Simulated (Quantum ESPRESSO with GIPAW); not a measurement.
# Na6S2ClO8F (Sulphohalite): NMR parameters from first principles, part 2 of 2

Aim: the magnetic shielding of every site in Na6S2ClO8F (Sulphohalite).

Quantum ESPRESSO with GIPAW; PBEsol.

So far. Step 2 (Ground state): It converged in 25 cycles to an estimated accuracy of 3e-11 Ry, on 4 irreducible k-points.

### Step 3. Shieldings

Level of this step: DFT, PBEsol, plane-wave PAW (pslibrary 1.0.0 recipes), scalar-relativistic, GIPAW shieldings (Quantum ESPRESSO with GIPAW).

A uniform field breaks periodicity, so gipaw.x applies it as a wave of small q and takes the limit. It solves for the first-order states, builds the induced current and gets the field at each nucleus by Biot–Savart; the PAW spheres add what the smooth waves miss near the nuclei. pawproj makes the reconstruction use the PAW data sets' own projectors.

nmr.in

```
&inputgipaw
  job = 'nmr'
  prefix = 'x'
  tmp_dir = './tmp/'
  restart_mode = 'from_scratch'
  verbosity = 'low'
  q_gipaw = 0.01
  spline_ps = .true.
  conv_threshold = 1.0d-11
  use_nmr_macroscopic_shape = .false.
  pawproj(1) = .true.
  pawproj(2) = .true.
  pawproj(3) = .true.
  pawproj(4) = .true.
  pawproj(5) = .true.
/
```

Started as:

```
$ mpirun -np 4 gipaw.x -in nmr.in > nmr.out
```

Log:

```text
[banner, memory and clock lines left out]
[a note of our patched build left out]

     Parallelizing q-star over 1 images

     IMPORTANT: XC functional enforced from input :
     Exchange-correlation= PBESOL
                           (   1   4  10   8   0   0   0)
     Any further DFT definition will be discarded
     Please, verify this is what you really want

[...]
alpha_pv=     96.9746 eV

     spline_ps is .false., expect some extrapolation errors

     q-space interpolation up to    90.00 Rydberg

     GIPAW job: nmr
     NMR macroscopic correction: no
[...]
Computing the magnetic susceptibility     isolve=0    ethr=  0.1000E-10
     Starting from scratch
     k-point #    1 of     4      pool #  1    cpu time:       3.2
[...]
End of magnetic susceptibility calculation

     f-sum rule (1st term):
          -108.2165         -0.0000         -0.0000
            -0.0000       -108.2165         -0.0000
            -0.0000          0.0000       -108.2165

     f-sum rule (2nd term):
            -4.3506          0.0000         -0.0000
             0.0000         -4.3506         -0.0000
            -0.0000          0.0000         -4.3506

     f-sum rule (should be  -112.5550):
          -112.5671         -0.0000         -0.0000
            -0.0000       -112.5671         -0.0000
            -0.0000          0.0000       -112.5671

[... susceptibilities left out ...]
     Contributions to the NMR chemical shifts: -------------------------------

     Macroscopic shape contribution in ppm:                    0.00
             0.0000          0.0000          0.0000
             0.0000          0.0000          0.0000
             0.0000          0.0000          0.0000

     Core contribution in ppm:

     Atom  1  Cl  pos: (  0.707107  0.707107  0.707107)  core sigma:        1049.87
     Atom  2  S   pos: (  1.060660  1.060660  1.060660)  core sigma:         978.84
     Atom  3  S   pos: (  0.353553  0.353553  0.353553)  core sigma:         978.84
     Atom  4  Na  pos: (  0.707107  0.707107  1.099383)  core sigma:         376.66
     Atom  5  Na  pos: (  0.707107  0.707107  0.314831)  core sigma:         376.66
     Atom  6  Na  pos: (  0.707107  1.099383  0.707107)  core sigma:         376.66
     Atom  7  Na  pos: (  1.099383  0.707107  0.707107)  core sigma:         376.66
     Atom  8  Na  pos: (  0.707107  0.314831  0.707107)  core sigma:         376.66
     Atom  9  Na  pos: (  0.314831  0.707107  0.707107)  core sigma:         376.66
     Atom 10  F   pos: (  0.000000  0.000000  0.000000)  core sigma:         305.83
     Atom 11  O   pos: (  0.939496  0.939496  1.181824)  core sigma:         270.50
     Atom 12  O   pos: (  0.474717  0.232389  0.474717)  core sigma:         270.50
     Atom 13  O   pos: (  1.181824  1.181824  1.181824)  core sigma:         270.50
     Atom 14  O   pos: (  0.232389  0.474717  0.474717)  core sigma:         270.50
     Atom 15  O   pos: (  0.939496  1.181824  0.939496)  core sigma:         270.50
     Atom 16  O   pos: (  0.474717  0.474717  0.232389)  core sigma:         270.50
     Atom 17  O   pos: (  1.181824  0.939496  0.939496)  core sigma:         270.50
     Atom 18  O   pos: (  0.232389  0.232389  0.232389)  core sigma:         270.50

     Bare contribution in ppm:

     Atom  1  Cl  pos: (  0.707107  0.707107  0.707107)  bare sigma:          96.25
[...]
Atom  2  S   pos: (  1.060660  1.060660  1.060660)  bare sigma:         -58.88
[...]
Atom  3  S   pos: (  0.353553  0.353553  0.353553)  bare sigma:         -58.88
[...]
Atom  4  Na  pos: (  0.707107  0.707107  1.099383)  bare sigma:         125.66
[...]
Atom  5  Na  pos: (  0.707107  0.707107  0.314831)  bare sigma:         125.66
[...]
Atom  6  Na  pos: (  0.707107  1.099383  0.707107)  bare sigma:         125.66
[...]
Atom  7  Na  pos: (  1.099383  0.707107  0.707107)  bare sigma:         125.66
[...]
Atom  8  Na  pos: (  0.707107  0.314831  0.707107)  bare sigma:         125.66
[...]
Atom  9  Na  pos: (  0.314831  0.707107  0.707107)  bare sigma:         125.66
[...]
Atom 10  F   pos: (  0.000000  0.000000  0.000000)  bare sigma:         102.37
[...]
Atom 11  O   pos: (  0.939496  0.939496  1.181824)  bare sigma:          22.42
[...]
Atom 12  O   pos: (  0.474717  0.232389  0.474717)  bare sigma:          22.42
[...]
Atom 13  O   pos: (  1.181824  1.181824  1.181824)  bare sigma:          22.42
[...]
Atom 14  O   pos: (  0.232389  0.474717  0.474717)  bare sigma:          22.42
[...]
Atom 15  O   pos: (  0.939496  1.181824  0.939496)  bare sigma:          22.42
[...]
Atom 16  O   pos: (  0.474717  0.474717  0.232389)  bare sigma:          22.42
[...]
Atom 17  O   pos: (  1.181824  0.939496  0.939496)  bare sigma:          22.42
[...]
Atom 18  O   pos: (  0.232389  0.232389  0.232389)  bare sigma:          22.42
[...]
Diamagnetic contribution in ppm:

[...]
Atom  9  Na  pos: (  0.314831  0.707107  0.707107)  para_oo sigma:          -2.17
[...]
Atom 10  F   pos: (  0.000000  0.000000  0.000000)  para_oo sigma:          -1.00
[...]
Atom 11  O   pos: (  0.939496  0.939496  1.181824)  para_oo sigma:          -3.58
[...]
Atom 12  O   pos: (  0.474717  0.232389  0.474717)  para_oo sigma:          -3.58
[...]
Atom 13  O   pos: (  1.181824  1.181824  1.181824)  para_oo sigma:          -3.58
[...]
Atom 14  O   pos: (  0.232389  0.474717  0.474717)  para_oo sigma:          -3.58
[...]
Atom 15  O   pos: (  0.939496  1.181824  0.939496)  para_oo sigma:          -3.58
[...]
Atom 16  O   pos: (  0.474717  0.474717  0.232389)  para_oo sigma:          -3.58
[...]
Atom 17  O   pos: (  1.181824  0.939496  0.939496)  para_oo sigma:          -3.58
[...]
Atom 18  O   pos: (  0.232389  0.232389  0.232389)  para_oo sigma:          -3.58
[...]
Paramagnetic US L_R Q_R contribution in ppm:

     Atom  1  Cl  pos: (  0.707107  0.707107  0.707107)  para_lq sigma:         149.56
[...]
Atom  2  S   pos: (  1.060660  1.060660  1.060660)  para_lq sigma:          40.46
[...]
Atom  3  S   pos: (  0.353553  0.353553  0.353553)  para_lq sigma:          40.46
[...]
Atom  4  Na  pos: (  0.707107  0.707107  1.099383)  para_lq sigma:        -660.06
[...]
Atom  5  Na  pos: (  0.707107  0.707107  0.314831)  para_lq sigma:        -660.06
[...]
Atom  6  Na  pos: (  0.707107  1.099383  0.707107)  para_lq sigma:        -660.06
[...]
Atom  7  Na  pos: (  1.099383  0.707107  0.707107)  para_lq sigma:        -660.06
[...]
Atom  8  Na  pos: (  0.707107  0.314831  0.707107)  para_lq sigma:        -660.06
[...]
Atom  9  Na  pos: (  0.314831  0.707107  0.707107)  para_lq sigma:        -660.06
[...]
Atom 10  F   pos: (  0.000000  0.000000  0.000000)  para_lq sigma:        -302.76
[...]
Atom 11  O   pos: (  0.939496  0.939496  1.181824)  para_lq sigma:        -212.56
[...]
Atom 12  O   pos: (  0.474717  0.232389  0.474717)  para_lq sigma:        -212.56
[...]
Atom 13  O   pos: (  1.181824  1.181824  1.181824)  para_lq sigma:        -212.56
[...]
Atom 14  O   pos: (  0.232389  0.474717  0.474717)  para_lq sigma:        -212.56
[...]
Atom 15  O   pos: (  0.939496  1.181824  0.939496)  para_lq sigma:        -212.56
[...]
Atom 16  O   pos: (  0.474717  0.474717  0.232389)  para_lq sigma:        -212.56
[...]
Atom 17  O   pos: (  1.181824  0.939496  0.939496)  para_lq sigma:        -212.56
[...]
Atom 18  O   pos: (  0.232389  0.232389  0.232389)  para_lq sigma:        -212.56
[...]
Total NMR chemical shifts in ppm: ---------------------------------------
     (adopting the Simpson convention for anisotropy and asymmetry)-----------

     Atom  1  Cl  pos: (  0.707107  0.707107  0.707107)  Total sigma:        1055.68
          1055.6762          0.0000          0.0000
             0.0000       1055.6762          0.0000
             0.0000          0.0000       1055.6762

     Cl      1    anisotropy:      0.00    eta:    0.0000
[...]
Atom  2  S   pos: (  1.060660  1.060660  1.060660)  Total sigma:          97.60
            97.5986          0.0000          0.0000
             0.0000         97.5986         -0.0000
            -0.0000         -0.0000         97.5986

     S       2    anisotropy:      0.00    eta:    0.0000
[...]
Atom  3  S   pos: (  0.353553  0.353553  0.353553)  Total sigma:          97.60
[... its tensor is left out ...]
     Atom  4  Na  pos: (  0.707107  0.707107  1.099383)  Total sigma:         540.65
           535.0188         -0.0000          0.0000
            -0.0000        535.0188         -0.0000
            -0.0000         -0.0000        551.9096

     Na      4    anisotropy:     16.89    eta:    0.0000
[...]
Atom  5  Na  pos: (  0.707107  0.707107  0.314831)  Total sigma:         540.65
[... its tensor is left out ...]
     Atom  6  Na  pos: (  0.707107  1.099383  0.707107)  Total sigma:         540.65
[... its tensor is left out ...]
     Atom  7  Na  pos: (  1.099383  0.707107  0.707107)  Total sigma:         540.65
[... its tensor is left out ...]
     Atom  8  Na  pos: (  0.707107  0.314831  0.707107)  Total sigma:         540.65
[... its tensor is left out ...]
     Atom  9  Na  pos: (  0.314831  0.707107  0.707107)  Total sigma:         540.65
[... its tensor is left out ...]
     Atom 10  F   pos: (  0.000000  0.000000  0.000000)  Total sigma:         354.93
           354.9252         -0.0000         -0.0000
             0.0000        354.9252         -0.0000
            -0.0000         -0.0000        354.9252

     F      10    anisotropy:     -0.00    eta:    0.0000
[...]
Atom 11  O   pos: (  0.939496  0.939496  1.181824)  Total sigma:          81.06
            81.0618         45.9857        -45.9857
            45.9857         81.0618        -45.9857
           -45.9857        -45.9857         81.0618

     O      11    anisotropy:    137.96    eta:    0.0000
[...]
Atom 12  O   pos: (  0.474717  0.232389  0.474717)  Total sigma:          81.06
[... its tensor is left out ...]
     Atom 13  O   pos: (  1.181824  1.181824  1.181824)  Total sigma:          81.06
[... its tensor is left out ...]
     Atom 14  O   pos: (  0.232389  0.474717  0.474717)  Total sigma:          81.06
[... its tensor is left out ...]
     Atom 15  O   pos: (  0.939496  1.181824  0.939496)  Total sigma:          81.06
[... its tensor is left out ...]
     Atom 16  O   pos: (  0.474717  0.474717  0.232389)  Total sigma:          81.06
[... its tensor is left out ...]
     Atom 17  O   pos: (  1.181824  0.939496  0.939496)  Total sigma:          81.06
[... its tensor is left out ...]
     Atom 18  O   pos: (  0.232389  0.232389  0.232389)  Total sigma:          81.06
[... its tensor is left out ...]
```

It took 32 min on 4 MPI ranks of Arm Neoverse V1, shared host; peak memory 1.3 GiB; 2.1 h of CPU time.

The f-sum rule is met to 0.012 of 112.6 (0.01 %). Converged shieldings require that this miss be small, but a small miss does not prove them.

From the symmetric part of each tensor, with principal values σ11 ≤ σ22 ≤ σ33: σ_iso is their mean, the span is σ33 − σ11 and the skew 3(σ_iso − σ22)/span. (gipaw.x prints an anisotropy in another convention.)

```
site  atom no.  atoms in cell  σ_iso (ppm)  span (ppm)  skew
  Cl         1              1       1055.7         0.0     -
   S         2              2         97.6         0.0     -
  Na         4              6        540.6        16.9  1.00
   F        10              1        354.9         0.0     -
   O        11              8         81.1       138.0  1.00
```

The macroscopic shape term is switched off. For a spherical sample the valence susceptibility of this run would add about 7 ppm to every site, a rough estimate, since the susceptibility converges slowly and lacks part of the PAW terms. Differences within the crystal don't depend on it, but shieldings of different compounds can't be compared to better than a few ppm without it.

Cl, S and F sit on cubic site symmetry, where the tensor must be isotropic. An axis of order three or more runs through Na and O, so two principal values coincide and the skew is ±1. In this run the largest span is that of O (site symmetry 3m), with principal values 35.1, 35.1 and 173.0 ppm. On O the most shielded direction lies along its short bond to S: a field along the bond can't mix the bonding orbital with those across it, so the paramagnetic term is smallest there.

23Na and 17O also have a quadrupolar coupling here. It is not given: on PAW files the efg job of this gipaw.x leaves out the augmentation charge of neighbouring atoms and can miss by tens of per cent.

### Step 4. Sites, surroundings and shifts

A shielding is counted from the bare nucleus and a shift from a reference compound, with the opposite sign. A fitted line does better than one reference, as its slope takes up part of the functional's error.

Reference lines, from the same functional and files: 19F: δ = (90.6 − σ) / 1.258, zero at CFCl3, fitted to 14 measured values, from BaF2, BaLiF3, CdF2, InF3, K3YF6, KF, LiF, MgF2 and NaF and others, with a scatter of 7.1 ppm r.m.s. (CaF2 and ScF3 fall off this line, as semilocal functionals put their cations' empty d or f shells too low, and are left out), on σ without the shape term; 35Cl: δ = (909.6 − σ) / 1.084, zero at aqueous Cl-, fitted to 5 measured values, from AlCl3, CuCl, KCl, LiCl and NaCl, with a scatter of 4.3 ppm r.m.s., with σ taken with the shape term of a sphere (7.4 ppm here). Kinds of site that fitted badly were split off after the misses were seen, so the scatter is that of the points kept.

Covalently bonded atoms count as neighbours within 1.18 times the sum of their radii. Otherwise a cation's neighbours lie within 1.2 times its shortest bond (1.3 for large cations, each anion's radius taken off where they differ), and an anion's are the cations that count it.

```
site  atom no.  atoms in cell                     surroundings     bonds (Å)  δ_iso (ppm)
  Cl         1              1                     bound to Na6         2.796       -141.7
   S         2              2                              SO4         1.496            -
  Na         4              6                          NaFO4Cl  2.24 to 2.80            -
   F        10              1                     bound to Na6         2.244       -210.2
   O        11              8  non-bridging on S; 4 neighbours  1.50 to 2.42            -
```

Simulated spectrum, 19F MAS at 62.5 kHz, 20 T (801.6 MHz), lines broadened by 2 ppm; rigid lattice, with dipolar and J couplings left out: a single narrow line at -210.2 ppm.

### Step 5. Results

| Quantity | Value |
| --- | --- |
| 19F shift | -210.2 ppm |
| 35Cl shift | -141.7 ppm |
| 23Na shielding without shape term | 540.6 ppm |
| 17O shielding without shape term | 81.1 ppm |
| 33S shielding without shape term | 97.6 ppm |

19F has one site (bound to Na6), with isotropic shift -210.2 ppm. 35Cl has one site (bound to Na6), with isotropic shift -141.7 ppm. No sound run at another cutoff or mesh is at hand, so convergence rests on the f-sum rule and on experience with these files. This build of gipaw.x prints that it is not audited and that its numbers are no references by themselves. It also reports spline_ps as false although the input sets it; why was not traced.

[Banner, clock, file and message-heading lines were taken out of the pw.x and gipaw.x logs.]

[Logs are printed without paths, hosts, clocks, repeated set-up lines and the standing remarks that a program may print on its own settings, such as how far it seeks lower states.]

[Hosts, paths, dates, database ids (printed as entryN), source tags and the programs' standing remarks are cut or masked in the printed files.]

[Where no reference line passes its bar on scatter, no shift is given, so a measured shift of this compound may stand uncompared.]

[This study's Quantum ESPRESSO runs used a patched development version (8.0dev).]
